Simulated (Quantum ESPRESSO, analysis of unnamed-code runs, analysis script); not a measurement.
Records of electronic-structure calculations. Some values are withheld and marked by numbers in brackets.

## Li2O (Fm-3m):V_O, transition levels from a 81-atom cell (Quantum ESPRESSO)

The cell holds 80 atoms: 54 Li and 26 O. Cell: a = 9.787 Å, b = 9.787 Å, c = 9.787 Å, α = 60.0°, β = 60.0°, γ = 60.0°. It derives from Li2O (space group Fm-3m). Nearest the centre at fractional (0.667, 0.333, 0.667): Li40 at 2.32 Å, Li62 at 2.32 Å, Li34 at 2.32 Å, Li68 at 2.32 Å, Li44 at 2.32 Å, Li31 at 2.33 Å, Li58 at 2.34 Å, Li71 at 2.34 Å. The cell carries charge +2.

- method: Quantum ESPRESSO plane-wave DFT, PBEsol, GBRV 1.5 PBEsol potentials; relaxation of all atoms of a defect supercell at fixed charge in a uniform background (and 2 further levels or steps)
- program: Quantum ESPRESSO 7.5 and analysis script
- settings of one run: k points one point (1/4, 1/4, 1/4), cutoff 544.228 eV, 162 bands, potential files Li: li_pbesol_v1.4.uspp.F.UPF, O: o_pbesol_v1.2.uspp.F.UPF, valence Li: 3.0, O: 6.0 e, potential kinds Li: us, O: us, strain 0.007 linear, eps taken at zero strain, pp set GBRV 1.5 PBEsol, ecut scale 0.9, cell from relaxed with Quantum ESPRESSO at this level in an earlier run
- cost: 3 runs, 7.8 min in all on 4 MPI ranks of Arm Neoverse V2, shared host (the runs of this entry)
- notes: The cell carries charge +2 in a uniform background. What this leaves open: one k-point off the zone centre stands for the whole zone; PBEsol makes the gap too small and tends to spread out bound carriers.
- gap of the host: [1]
- level (plus 2/plus 1): 1.28 eV above the valence top
- level (plus 1/0): 2.54 eV above the valence top
- formation energy at charge plus 2, Fermi level at the valence top, the exchanged atoms from their elements: 2.72 eV
- formation energy at charge plus 1, Fermi level at the valence top, the exchanged atoms from their elements: 4.00 eV
- formation energy at charge 0, Fermi level at the valence top, the exchanged atoms from their elements: 6.54 eV

Q: Give the missing entries.

[1] gap of the host (Li2O): 4.85 eV. With Quantum ESPRESSO, V_O has (+2/+1) at 1.28 and (+1/0) at 2.54 eV above the valence top, in a gap of 4.85 eV (charges 0 to +2 were run).

[Hosts, paths, dates, database ids (printed as entryN), source tags and the programs' standing remarks are cut or masked in the printed files.]
